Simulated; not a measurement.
# Bands by layer and vacuum level of the (100) face of LiPb (slab Li3Pb4), part 5 of 5

Wanted: the bands by layer, the work function or ionisation potential, and valence spectra of the (100) face of LiPb (slab Li3Pb4).

DFT, PBEsol, plane-wave PAW, default files, scalar-relativistic (the session's first sound run).

So far, work function, upper face (eV): step 3 (relaxing the atoms, PBEsol) 3.95; step 5 (with spin–orbit coupling, PBEsol spin-orbit) 4.10; step 6 (with r²SCAN, r2SCAN) 4.02; step 7 (constant-energy maps, PBEsol) 4.01; step 8 (spin texture, PBEsol spin-orbit) 4.10.

## 9. Other settings

This step: DFT, PBEsol, plane-wave PAW, default files, scalar-relativistic; changed: magnetization = {"spin_polarized": true}, crystal.symmetry = {"detect": false}.

Some settings are changed to see whether the read-outs move.

Input file input.yaml:

```yaml
crystal:
  lattice:
    - [3.5418427564, 0.0, 0.0]
    - [0.0, 3.5418427564, 0.0]
    - [0.0, 0.0, 23.6255282692]
  atoms:
    - { symbol: Pb, position: [1.0, 1.0, 0.714635762], spin: -4.0 }
    - { symbol: Li, position: [0.5, 0.5, 0.6433276522], spin: -0.5 }
    - { symbol: Pb, position: [1.0, 1.0, 0.574957959], spin: -2.0 }
    - { symbol: Li, position: [0.5, 0.5, 0.5], spin: 0.5 }
    - { symbol: Pb, position: [1.0, 1.0, 0.425042041], spin: -4.0 }
    - { symbol: Li, position: [0.5, 0.5, 0.3566723478], spin: -1.0 }
    - { symbol: Pb, position: [1.0, 1.0, 0.285364238], spin: -4.0 }
  symmetry: { detect: false }
kpoints:
  mp_grid: { grid: [10, 10, 1] }
scf:
  occupations: { method: fermi_dirac, width: 0.05 }
  n_extra_bands: 10
hamiltonian:
  xc: pbesol
  pseudopotentials: { kind: paw }
output:
  forces: true
  write_potential: true
  volumetric_format: []
  dos:
    projected: true
    de: 0.05
    e_range: [-30, 12]
    method: { smearing: { sigma: 0.15, scheme: gaussian } }
magnetization:
  spin_polarized: true
```

Started as:

```console
dft run input.yaml --threads 4 --pin off --max-ram 12288MiB --backend cpu --events-out ev --progress --plain --runs-dir out
```

Numbers of over 12 decimals in the logs are rounded to 6 here.

What it wrote:

```text
Warning: the band count 43 (scf.n_extra_bands) hosts the net moment |M| = 15.0000 μB (N_el = 65) but caps the reachable moment at 2·n_bands − N_el = 21.0000 μB, below the 49 bands that the automatic rule leaves for it — a moment growing past the seed, or the majority channel's smearing tail, pins there with fewer empty majority states than that count leaves; raise or omit scf.n_extra_bands unless the cap is intended
[...]
Crystal: 7 atoms, lattice volume = 296.374 Å³
Basis set: ecut = 420 eV, 5795 PW (Γ), exchange–correlation on 48×48×320 points (8 copies of the dense FFT grid, shifted against one another)
Bands: 43, of which v1, the nominal top of the filled ones, is band 33 counted from 1 (32 counted from 0)
Symmetry: 1 space group operations
k-points: 52 of 100 (time reversal used)
[...]
Starting moments: Σ|m| = 16 μB on 7 of 7 sites
[...]
SCF iter   1: F=—  HF=-47623.450876 eV  |F-HF|=—  |Δ(HF+E_count)|=         —  Δρ=9.81e-2 (↑9.14e-2 ↓9.81e-2)  dr2=6.92e0  dr2_m=2.43e1  M=-1.313 μB ∫|m|=1.376 μB  β_m=0.30  ethr=3.10e-3  ⟨swp⟩=14.1  Hψ=29145  notcnv=0
[...]
spin=Collinear: LDOS preconditioning applied to the charge; magnetization (m = ρ↑ − ρ↓) channel mixes plain (no charge-response kernel on spin).
SCF iter   2: F=—  HF=-47626.447976 eV  |F-HF|=—  |Δ(HF+E_count)|=    3.00e0  Δρ=6.87e-2 (↑6.53e-2 ↓6.87e-2)  dr2=3.30e0  dr2_m=1.21e1  M=-1.004 μB ∫|m|=1.058 μB  β_m=0.30  ethr=3.10e-3  ⟨swp⟩=2.2  Hψ=6417  notcnv=0  defer=168
[...]
SCF iter   7: F=—  HF=-47629.522456 eV  |F-HF|=—  |Δ(HF+E_count)|=   1.20e-1  Δρ=1.19e-2 (↑1.19e-2 ↓1.19e-2)  dr2=1.61e-4  dr2_m=3.84e-1  M=-0.273 μB ∫|m|=0.297 μB  β_m=0.30  ethr=4.39e-7  ⟨swp⟩=3.0  Hψ=8398  notcnv=0  defer=188
[...]
spin-set hold released at iteration 7 (site moments contracting): the magnetisation degrees of freedom join the quasi-Newton model from the next iteration; the mixer history was flushed
SCF iter   8: F=—  HF=-47629.584999 eV  |F-HF|=—  |Δ(HF+E_count)|=   6.25e-2  Δρ=8.44e-3 (↑8.43e-3 ↓8.44e-3)  dr2=1.97e-4  dr2_m=1.93e-1  M=-0.213 μB ∫|m|=0.233 μB  β_m=0.65  ethr=2.47e-7  ⟨swp⟩=2.3  Hψ=7765  notcnv=0  defer=188
[...]
SCF iter  15: F=-47629.655716 eV  HF=-47629.655716 eV  |F-HF|=5.82e-11  |Δ(HF+E_count)|=  3.06e-10  Δρ=8.12e-8 (↑8.12e-8 ↓7.42e-8)  dr2=3.31e-11  dr2_m=1.25e-11  M=0.000 μB ∫|m|=0.000 μB  ethr=1.36e-12  ⟨swp⟩=8.0  Hψ=25024  notcnv=0
SCF 1 converged in 15 iterations: F = -47629.655716 eV  dr2 = 3.31e-11
[...]
WARN: the starting moments were not kept: the SCF closed with an absolute magnetisation of 1.0e-5 μB, where they sum to 16 μB in size (7 sites). That is at most 0.1 of that sum. Measured as dr2_m measures the in/out step, that magnetisation stands 2.2e-12 eV from none, at or under the dr2_threshold of 1.0e-7 eV: it is no larger than a step whose dr2_m would equal this threshold. The system may hold no moment; this SC [...]
[...]
SCF converged after 15 iterations
Magnetization: 0.0000 μB (32.5000 up, 32.5000 down)
Absolute magnetization: 0.0000 μB (∫|ρ↑−ρ↓|, with the PAW one-centre terms)
[...]
Per-site moments (μB) at R_I (Å): [(-4.3543112586291765e-7, 1.245074), (-8.306215826241464e-7, 1.229321), (2.3309146983843076e-7, 1.229321), (7.161553782733179e-7, 1.265272), (4.847106006569845e-7, 1.229321), (-3.895341394843374e-7, 1.229321), (-1.811106271500459e-8, 1.245074)]
Free energy (F): -47629.655716 eV
[...]
Internal energy: -47629.631257 eV  (E = F + TS)
E sigma→0 (E₀):  -47629.643486 eV
Entropy (-TS):   -0.024458 eV (-3.494 meV/atom)
Fermi energy:    2.851519 eV
[...]
--- Forces (eV/Å), atoms counted from 1 ---
  atom   1  Pb     0.00000000     0.00000000     0.06783390
  atom   2  Li     0.00000000     0.00000000     0.01101815
  atom   3  Pb    -0.00000000    -0.00000000    -0.03512182
  atom   4  Li     0.00000000     0.00000000    -0.00000007
  atom   5  Pb    -0.00000000    -0.00000000     0.03512166
  atom   6  Li    -0.00000000     0.00000000    -0.01101799
  atom   7  Pb    -0.00000000    -0.00000000    -0.06783369
  max |Σ_I F_I| component: 1.34e-7 eV/Å
--- Band table (eV; the first three rows and the last of 104) ---
  k-point 0 ↑: bands = [... 29 lower, 2.9680, 4.6406, 5.2102, 5.2102, 5.7764, 5.7764, 6.5064, 6.9960, ... 6 higher]
  k-point 1 ↑: bands = [... 29 lower, 3.0793, 4.1441, 4.6412, 4.7835, 5.3469, 5.7022, 5.9095, 6.1370, ... 6 higher]
  k-point 2 ↑: bands = [... 29 lower, 2.3621, 2.8562, 3.3890, 3.8174, 4.1273, 5.1341, 5.7458, 6.2972, ... 6 higher]
  k-point 51 ↓: bands = [... 29 lower, 0.7616, 0.7616, 1.8971, 1.8971, 2.4646, 2.4646, 2.8136, 4.3504, ... 6 higher]
```

The job ended after 95 s (4 threads of AMD EPYC 7R43, shared host; peak memory 1.3 GiB).

This step gave:

```
free energy               : -47629.6557 eV
energy at zero smearing   : -47629.6435 eV
smearing term TS          : 0.02446 eV
Fermi energy              : 2.852 eV
symmetry operations       : 1
work function, upper face : 4.013 eV
work function, lower face : 4.013 eV
```

The DOS has structure finer than the step of the table below, so its rows give means over 1 eV, whole bins alone (the curve runs from -18.7 to 3.17 eV). Peaks (eV: height): total -16.6: 112; Pb 6p -2.1: 3.96, -1.7: 4.31, -0.4: 3.94, 2.9: 3.04; Pb 6s -8.7: 2.89, -8.3: 2.72, -7.9: 2.44, -7.5: 2.37; Li 2s -9.9: 0.461, -9.6: 0.453, -9.2: 0.355, -2.9: 0.234.

* holds the states left over by the projection beside any projected weight of its own. The DOS by E, zero at the Fermi level; means over each step; values in states/eV/cell:

```tsv
E (eV)	total	Pb 6p	Pb 6s	Li 2s	Li 2p*	Pb 5d
-18	0	0	0	0	0	0
-17	29.0	0.0298	0.0116	0.0193	0	28.9
-16	11.0	0.0124	0.00409	0.00298	0	11.0
-15	0	0	0	0	0	0
-14	0	0	0	0	0	0
-13	0	0	0	0	0	0
-12	0	0	0	0	0	0
-11	0.0141	2.8e-4	0.00738	0.00640	1.0e-5	0
-10	1.01	0.0685	0.610	0.328	0.00184	1.0e-3
-9	2.40	0.269	1.87	0.242	0.00890	0.00793
-8	2.59	0.360	2.16	0.0494	0.00901	0.00768
-7	1.58	0.171	1.40	0.00368	0.00405	0.00334
-6	0.404	0.0293	0.374	6.5e-5	4.7e-4	1.8e-4
-5	0.00240	3.0e-5	0.00237	0	1.1e-6	0
-4	0.185	0.149	0.00100	0.0326	0.00257	2.6e-4
-3	2.04	1.73	0.0751	0.198	0.0379	0.00461
-2	3.70	3.27	0.182	0.140	0.100	0.00832
-1	3.26	2.81	0.240	0.0970	0.107	0.00800
0	3.08	2.62	0.263	0.0669	0.123	0.00756
1	2.82	2.39	0.221	0.0627	0.138	0.00667
2	2.75	2.29	0.144	0.0746	0.233	0.00525
```

The two runs compared:

```tsv
quantity	this run	base run	difference
work function, upper face (eV)	4.013	4.0128	2.0e-4
work function, lower face (eV)	4.013	4.0128	2.0e-4
DOS at the Fermi level (states/eV/cell)	2.9058	2.9057	1.0e-4
```

The work function move by 0.00 eV at most against the base run, and the converged energy is the same to the last digits.

## 10. Results

```yaml
work_function: 4.01 eV
```

In words: The Fermi level of the (100) face of LiPb (slab Li3Pb4) lies 4.01 eV below the vacuum. No level with weight over 0.3 between −3.0 and 2.5 eV at the labelled points has over 36 % of its weight in the top region and under 6 % in the middle, the test used here for a surface state; levels near these limits can still be surface states of a thicker slab. At 21.2 eV the valence spectrum has its highest listed peaks within 10.8 eV at 0.5 eV (Pb 6p), 1.7 eV (Pb 6p), 2.0 eV (Pb 6p), 8.3 eV (Pb 6s) and 8.8 eV (Pb 6s). At 1486.7 eV the valence spectrum has its highest listed peaks within 13 eV at 1.7 eV (Pb 6p), 7.5 eV (Pb 6s), 7.8 eV (Pb 6s), 8.4 eV (Pb 6s) and 8.8 eV (Pb 6s), and the deeper Pb 5d line at 16.6 eV is higher still (without the spin–orbit splitting that a measurement shows). The shell named is the one with most of the intensity, cross sections included, not always the one with most states there. With spin-orbit coupling on, the work function moves from 4.01 to 4.10 eV. With r²SCAN, the work function stays within 0.02 eV. Semilocal functionals put filled localised shells such as Pb 5d too near the top of the filled states. Small or evenly spaced maxima in the DOS and spectra can be ripples of the k-mesh or the slab's few quantum-well levels. The slab's own atoms span 10.1 Å, so bulk bands appear as a few quantum-well levels, and states of the two faces can mix.

[Logs are printed without paths, hosts, clocks, repeated set-up lines and the standing remarks that a program may print on its own settings, such as how far it seeks lower states.]

[Hosts, paths, dates, database ids (printed as entryN), source tags and the programs' standing remarks are cut or masked in the printed files.]

[Maps of the electrostatic potential energy from the program leave out the sawtooth potential of an applied field or a dipole correction, so their vacuum need not be flat; work functions include it.]
